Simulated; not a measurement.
# Pnnm (COD entry) AlH3, size series (24 atoms): repeated cells from small to large

Aim: repeat one cell of Pnnm (COD entry) AlH3, size series (24 atoms) to ever larger supercells at Γ and follow error, time and memory.

Main program and level: unnamed code; Kohn-Sham DFT, PBE, PAW (set soft_2), plane waves.

This is a report of a sequence of runs, with most program output left out.

## Step 1: The starting structure

Symmetry: Pnnm, No. 58, orthorhombic system. The conventional cell has a = 5.381 Å, b = 7.356 Å, c = 5.775 Å, α = 90.00°, β = 90.00°, γ = 90.00°. Nearest to Al lie 6 H at 1.77 to 1.78 Å. Nearest to Al lie 6 H at 1.66 to 1.79 Å. Nearest to H lie 2 Al at 1.67 Å. Nearest to H lie 2 Al at 1.78 to 1.79 Å. Nearest to H lie 2 Al at 1.68 to 1.71 Å. Nearest to H lie 2 Al at 1.66 to 1.77 Å. Pnnm (COD entry) AlH3 (cell 5.381, 7.356, 5.775, 90, 90, 90), 1 x 1 x 1 conventional cells; ideal positions. Farther neighbours are not listed.

What the set-up can't give: The cell is under 6 Å thick along two periodic directions, so every atom has periodic images of itself close by, which move with it and show among its neighbours and in g(r).

## Step 2: Plane waves, typed cell on a dense mesh

The typed cell on a k-mesh is the yardstick: it samples like Γ on the cell repeated as often as the mesh has points along each axis. Its own convergence isn't tested.

Contents of input.yaml:

```yaml
crystal:
  lattice:
    - [5.3806, 0.0, 0.0]
    - [0.0, 7.3555, 0.0]
    - [0.0, 0.0, 5.7751]
  atoms:
    - { symbol: Al, position: [0.0, 0.0, 0.5] }
    - { symbol: Al, position: [0.5, 0.5, 0.0] }
    - { symbol: Al, position: [0.78742, 0.08486, 0.0] }
    - { symbol: Al, position: [0.21258, 0.91514, 0.0] }
    - { symbol: Al, position: [0.71258, 0.58486, 0.5] }
    - { symbol: Al, position: [0.28742, 0.41514, 0.5] }
    - { symbol: H, position: [0.0, 0.5, 0.5] }
    - { symbol: H, position: [0.5, 0.0, 0.0] }
    - { symbol: H, position: [0.7622, 0.0777, 0.3088] }
    - { symbol: H, position: [0.2378, 0.9223, 0.3088] }
    - { symbol: H, position: [0.7378, 0.5777, 0.1912] }
    - { symbol: H, position: [0.2622, 0.4223, 0.1912] }
    - { symbol: H, position: [0.2378, 0.9223, 0.6912] }
    - { symbol: H, position: [0.7622, 0.0777, 0.6912] }
    - { symbol: H, position: [0.2622, 0.4223, 0.8088] }
    - { symbol: H, position: [0.7378, 0.5777, 0.8088] }
    - { symbol: H, position: [0.0936, 0.1302, 0.0] }
    - { symbol: H, position: [0.9064, 0.8698, 0.0] }
    - { symbol: H, position: [0.4064, 0.6302, 0.5] }
    - { symbol: H, position: [0.5936, 0.3698, 0.5] }
    - { symbol: H, position: [0.625, 0.2775, 0.0] }
    - { symbol: H, position: [0.375, 0.7225, 0.0] }
    - { symbol: H, position: [0.875, 0.7775, 0.5] }
    - { symbol: H, position: [0.125, 0.2225, 0.5] }
kpoints:
  mp_grid: { grid: [5, 4, 5] }
hamiltonian:
  xc: pbe
scf:
  occupations: { method: fixed }
output:
  forces: true
  stress: true
  populations: true
  dos:
    method: { smearing: { sigma: 0.15 } }
    de: 0.1
    projected: { site_lists: { Al: [Al], H: [H] } }
  eigenvalues: true
```

Started as:

```console
$ dft run input.yaml --threads 8 --pin off --max-ram 15872MiB --backend cpu --events-out ev --progress --plain --runs-dir out
```

The job ended after 3.2 s (8 threads of AMD EPYC 7B13 (Zen 3), shared host; peak memory 0.92 GiB; 15 s of CPU time).

Read from the output:

```yaml
free_energy: -3509.8112 eV
free_energy_per_atom: -146.2421 eV/atom
scf_cycles: 6
pressure: 0.1863 GPa
r_m_s_force_component: 0.3617 eV/Å
longest_force: 0.7546 eV/Å
fermi_energy: 0.6647 eV
spacing_of_highest_filled_and_lowest_empty_level: 3.175 eV
spilling_of_the_projection: 0.01207
```

The r.m.s. force component of 0.36 eV/Å sets the scale for the differences below.

## Step 3: Plane waves, 24 atoms

The typed cell is solved at Γ alone, the coarsest sampling of the series.

input.yaml, the sections that differ from step 2:

```yaml
kpoints:
  mp_grid: { grid: [1, 1, 1] }
output:
  forces: true
  eigenvalues: true
# crystal, hamiltonian, scf: as in step 2
```

Elapsed: 0.34 s, on 8 threads; peak memory 0.38 GiB; 1.4 s of CPU time.

The energy lies 33.3 meV/atom below the dense-mesh reference.

## Step 4: Support functions, 24 atoms

The typed cell is solved at Γ alone, now in support functions.

This step: Kohn-Sham DFT, PBE, PAW (set soft_2), localised support functions (medium).

input.yaml, as its differences from that of step 3:

```diff
@@ -13,2 +13,4 @@
   occupations: { method: fixed }
+  eigensolver: { kind: { support_functions: { accuracy: medium } } }
+  max_iter: 150
 output:
```

Elapsed: 4 s, on 8 threads; peak memory 0.59 GiB; 26 s of CPU time.

The program notes that the band table was not solved further than the SCF left it and it switched symmetry off.

The energy lies 35.2 meV/atom below the dense-mesh reference, and 1.9 meV/atom below plane waves of the same size, an offset between the two bases that leaves the sampling error alike.

## Step 5: Plane waves, 432 atoms

The cell is repeated and solved at Γ in plane waves, whose cost grows towards the cube of the size.

This step: Kohn-Sham DFT, PBE, PAW (set soft_2), plane waves.

input.yaml, the sections that differ from step 4:

```yaml
crystal:
  lattice:
    - [5.3806, 0.0, 0.0]
    - [0.0, 7.3555, 0.0]
    - [0.0, 0.0, 5.7751]
  atoms:
    [... the 24 atom lines of step 2 ...]
  supercell: [3, 2, 3]
scf:
  occupations: { method: fixed }
# kpoints, hamiltonian, output: as in step 4
```

Elapsed: 23 s, on 8 threads; peak memory 6.6 GiB.

It converged in 8 SCF cycles; the log is left out.

The energy lies 0.142 meV/atom above the dense-mesh reference.

## Step 6: Support functions, 432 atoms

The repeated cell is solved at Γ in support functions.

This step: Kohn-Sham DFT, PBE, PAW (set soft_2), localised support functions (medium).

input.yaml, as its differences from that of step 5:

```diff
@@ -14,2 +14,4 @@
   occupations: { method: fixed }
+  eigensolver: { kind: { support_functions: { accuracy: medium } } }
+  max_iter: 150
 output:
```

Wall time 78 s (8 threads); peak memory 5.9 GiB; 9.8 min of CPU time.

It converged in 9 SCF cycles; the log is left out.

The energy lies 1.69 meV/atom below the dense-mesh reference, and 1.8 meV/atom below plane waves of the same size, an offset between the two bases that leaves the sampling error alike.

## Step 7: Support functions, 1152 atoms

input.yaml, as its differences from that of step 6:

```diff
@@ -7,3 +7,3 @@
     [... the 24 atom lines of step 2 ...]
-  supercell: [3, 2, 3]
+  supercell: [4, 3, 4]
 kpoints:
```

The job ended after 4.4 min (8 threads; peak memory 11 GiB; 33 min of CPU time).

It converged in 11 SCF cycles; the log is left out.

The energy lies 1.80 meV/atom below the dense-mesh reference.

## Step 8: Truncated density matrix, 1152 atoms

Cutting the density matrix at a range is meant to remove the step that grows fastest with size; it needs a cell with a gap.

This step: Kohn-Sham DFT, PBE, PAW (set soft_2), localised support functions (medium), truncated density matrix.

input.yaml, the sections that differ from step 7:

```yaml
scf:
  occupations: { method: fixed }
  eigensolver:
    kind:
      support_functions: { accuracy: medium, density_matrix: { truncated: {} } }
    mixed_precision: true
  max_iter: 150
output:
  forces: true
# crystal, kpoints, hamiltonian: as in step 7
```

The job ended after 9 min (8 threads; peak memory 14 GiB; 70 min of CPU time).

The program notes that the search for missed states was only partial.

The energy lies 1.80 meV/atom below the dense-mesh reference.

## Step 9: Scaling with size

Differences are against the typed cell on a 5×4×5 mesh, which samples like Γ on 2400 atoms (r.m.s. force component 0.362 eV/Å, gap 3.18 eV). Every repeated cell is solved at Γ, and forces are averaged over the copies of each atom. Hardware: 8 threads of AMD EPYC 7B13 (Zen 3), shared host.

| atoms | repeats | basis | Δ force, r.m.s. (meV/Å) | Δ energy (meV/atom) | less plane waves of the same size (meV/atom) | gap (eV) | spread among copies (meV/Å) | SCF cycles | time | host memory (GiB) |
| --- | --- | --- | --- | --- | --- | --- | --- | --- | --- | --- |
| 24 | 1×1×1 | plane waves | 198 | -33.3 | - | 3.85 | - | 6 | 0.34 s | 0.38 |
| 24 | 1×1×1 | support functions | 198 | -35.2 | -1.9 | 3.85 | - | 9 | 4 s | 0.59 |
| 432 | 3×2×3 | plane waves | 1.10 | 0.142 | - | 3.33 | 0 | 8 | 23 s | 6.6 |
| 432 | 3×2×3 | support functions | 1.59 | -1.69 | -1.8 | 3.33 | 0 | 9 | 78 s | 5.9 |
| 1152 | 4×3×4 | support functions | 0.568 | -1.80 | - | 3.04 | 0.12 | 11 | 4.4 min | 11 |
| 1152 | 4×3×4 | truncated density matrix | 0.614 | -1.80 | - | - | 0.14 | 10 | 9 min | 14 |

## Step 10: What the reference run shows

The comparisons rest on this run, so its electronic structure is set out here.

Length of the force by element:

| element | coordination | atoms | mean length of the force (eV/Å) | spread | least | most |
| --- | --- | --- | --- | --- | --- | --- |
| Al | all | 6 | 0.397 | 0.281 | 0 | 0.595 |
| H | all | 18 | 0.627 | 0.226 | 0 | 0.755 |

Löwdin charges by element (they lack the spilled electrons, 0.018 e an atom on average):

| element | coordination | atoms | mean charge (e) | spread | least | most |
| --- | --- | --- | --- | --- | --- | --- |
| Al | all | 6 | 0.700 | 0.0019 | 0.697 | 0.701 |
| H | all | 18 | -0.209 | 0.0313 | -0.265 | -0.185 |

Density of states as counts of states in windows of 1 eV (from the Fermi level), total and the larger projections:

| from (eV) | to (eV) | total | H s | Al p | Al s |
| --- | --- | --- | --- | --- | --- |
| -10 | -9 | 0.0 | 0.0 | 0.0 | 0.0 |
| -9 | -8 | 1.4 | 0.7 | 0.2 | 0.5 |
| -8 | -7 | 2.6 | 1.2 | 0.5 | 0.9 |
| -7 | -6 | 2.4 | 1.1 | 0.6 | 0.6 |
| -6 | -5 | 3.3 | 1.6 | 0.9 | 0.7 |
| -5 | -4 | 2.9 | 1.5 | 0.9 | 0.5 |
| -4 | -3 | 5.9 | 3.2 | 2.5 | 0.2 |
| -3 | -2 | 6.4 | 3.8 | 2.3 | 0.2 |
| -2 | -1 | 6.2 | 4.4 | 1.5 | 0.3 |
| -1 | 0 | 4.9 | 4.0 | 0.6 | 0.1 |
| 0 | 1 | 0.1 | 0.1 | 0.0 | 0.0 |
| 1 | 3 | 0.0 | 0.0 | 0.0 | 0.0 |
| 3 | 4 | 2.9 | 0.4 | 0.8 | 1.6 |
| 4 | 5 | 4.4 | 0.5 | 1.6 | 1.6 |

With fixed occupations the program's Fermi level is the highest filled level; weight inside the gap is the broadening of levels at its edges.

The levels nearest the highest filled one (over half full), pooled over k-points and spins:

| level less the highest filled one (eV) | occupation |
| --- | --- |
| -0.106 | 2 |
| -0.0898 | 2 |
| -0.0868 | 2 |
| -0.0435 | 2 |
| -0.0275 | 2 |
| 0 | 2 |
| 3.18 | 0 |
| 3.19 | 0 |
| 3.19 | 0 |
| 3.22 | 0 |
| 3.30 | 0 |
| 3.35 | 0 |

Mean Löwdin charges: Al +0.70, H -0.21 e (they miss 1.2 % of the electrons, so they add up to more than the cell's charge). The largest share in the top eV of filled states is H s (85 % of the projected weight), and in the lowest eV of empty states Al s (56 % of the projected weight).

## Step 11: Results

```
free energy per atom                             : -146.2421 eV/atom
density                                          : 1.308 g/cm³
pressure                                         : 0.1863 GPa
r.m.s. force component                           : 0.3617 eV/Å
gap (highest filled to lowest empty level) : 3.175 eV
wall time of the 7 DFT runs                      : 15 min
```

In words: Repeating the cell at Γ samples more k-points: in plane waves the energy difference from the dense mesh goes from -33.3 meV/atom at 24 atoms to 0.142 at 432, and the force difference from 198 to 1.1 meV/Å; the gap goes from 3.85 to 3.33 eV. At 1152 atoms truncation (run in mixed precision) changes the energy by +0.0006 meV/atom and takes 2.1 times the time of the full density matrix. At equal size the support functions lie 1.8 to 1.9 meV/atom below plane waves, likely because their grid holds more waves than 420 eV; no run tests this. At the largest size the support functions' forces differ from the reference by 0.16 % of the r.m.s. force, which holds the difference of sampling between the two as well as that of the basis. In some support-function runs the search for missed states was left out or partial. Plane waves may use the symmetry of this cell, which the support-function runs switch off.

The highest filled and lowest empty levels differ by 3.18 eV (on the run's k-points); a semilocal functional tends to put such gaps too low.

Caveats: The geometry starts from published positions and isn't relaxed at this level: its force components are 0.36 eV/Å r.m.s. The stress is far from hydrostatic: its diagonal is -1.1, 4.2, -2.5 GPa, compression counted positive.

[Logs are printed without paths, hosts, clocks, repeated set-up lines and the standing remarks that a program may print on its own settings, such as how far it seeks lower states.]

[Hosts, paths, dates, database ids (printed as entryN), source tags and the programs' standing remarks are cut or masked in the printed files.]
